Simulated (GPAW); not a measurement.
The Pd L₃ edge of atom 1 in LiPd (P-6m2), with 6 Li at 2.61 Å and 6 Pd at 2.77 Å (anticuboctahedral, as in hcp, site symmetry -6m2), was computed in 2 ways: excited-electron core hole (neutral cell) and no core hole. Program and functional: GPAW, LDA, Gaussian full width 2.25 eV up to 4 eV, rising linearly to 3.5 eV at 25 eV; cells of 2 and 24 atoms (the run without a hole in the smaller).

Each run is counted from its own lowest empty level or Fermi level and scaled to a mean of 1 over its first 20 eV.

```
E (eV)  run 1  run 2
  -2.0   0.03   0.02
  -1.4   0.13   0.07
  -0.8   0.37   0.21
  -0.2   0.79   0.44
   0.4   1.23   0.70
   1.0   1.47   0.88
   1.6   1.45   0.94
   2.2   1.29   0.91
   2.8   1.13   0.87
   3.4   1.00   0.81
   4.0   0.85   0.73
   4.6   0.71   0.66
   5.2   0.67   0.67
   5.8   0.76   0.80
   6.4   0.93   1.01
   7.0   1.07   1.16
   7.6   1.11   1.21
   8.2   1.08   1.18
   8.8   1.02   1.13
   9.4   0.99   1.12
  10.0   1.02   1.18
  10.6   1.11   1.29
  11.2   1.21   1.38
  11.8   1.25   1.38
  12.4   1.20   1.29
  13.0   1.10   1.17
  13.6   1.01   1.07
  14.2   0.95   1.02
  14.8   0.92   1.01
  15.4   0.91   1.02
  16.0   0.90   1.02
  16.6   0.88   1.00
  17.2   0.85   0.96
  17.8   0.80   0.92
  18.4   0.75   0.87
  19.0   0.71   0.83
  19.6   0.68   0.81
  20.2   0.67   0.81
  20.8   0.68   0.83
  21.4   0.69   0.84
  22.0   0.69   0.84
  22.6   0.69   0.84
  23.2   0.69   0.86
  23.8   0.71   0.89
  24.4   0.75   0.95
  25.0   0.80   1.01
  25.6   0.85   1.08
  26.2   0.90   1.13
  26.8   0.94   1.16
  27.4   0.95   1.17
  28.0   0.96   1.15
  28.6   0.95   1.13
  29.2   0.93   1.11
  29.8   0.93   1.12
  30.4   0.95   1.16
  31.0   0.98   1.21
  31.6   1.02   1.25
```

Q: Which run is which?

Run 1: no core hole (area from −2 to 6 eV 7.1, main maxima 1.2 eV (1.49), 7.6 eV (1.11), 11.8 eV (1.25) and 27.8 eV (0.96)). Run 2: excited-electron core hole (neutral cell) (area from −2 to 6 eV 5.1, main maxima 1.6 eV (0.94), 7.6 eV (1.21), 11.6 eV (1.39) and 27.2 eV (1.17)). With each curve scaled to its own mean, the area from −2 to 6 eV with the hole is 5.1 against 7.1, and the centre of weight from −1 to 20 eV moves by +1.0 eV (first and strongest maxima below 20 eV: 1.2 eV (1.49), 7.6 eV (1.11) and 11.8 eV (1.25) without the hole, 1.6 eV (0.94), 7.6 eV (1.21) and 11.6 eV (1.39) with it): the near-edge weight falls against the higher-lying part.

What the underlying runs cost (GPAW, LDA, LiPd, cutoff 500 eV), all on 4 MPI ranks of Arm Neoverse V2, shared host:

| run | atoms | k-mesh | spectrum's k-mesh | empty bands | core hole | wall time |
| --- | --- | --- | --- | --- | --- | --- |
| SCF | 2 | 10×10×6 | – | – | – | 6.4 s |
| core-level spectrum | 2 | 14×14×8 | 11×11×6 | 25 | – | 21 s |
| core-level spectrum | 24 | 4×4×4 | 4×4×4 | 258 | XCH | 23 min |

[Banner, clock and machine lines of the logs are left out without a mark of their own.]

[Logs are printed without paths, hosts, clocks, repeated set-up lines and the standing remarks that a program may print on its own settings, such as how far it seeks lower states.]

[Hosts, paths, dates, database ids (printed as entryN), source tags and the programs' standing remarks are cut or masked in the printed files.]

[Lists of maxima count a maximum above −3 eV only where it reaches 4 % of the highest in the window and stands out from its surroundings by 2 % of it (1.5 % where it reaches 55 %); shoulders and weaker maxima are passed over, and of the rest the first, up to two pre-edge ones and the few strongest are named.]
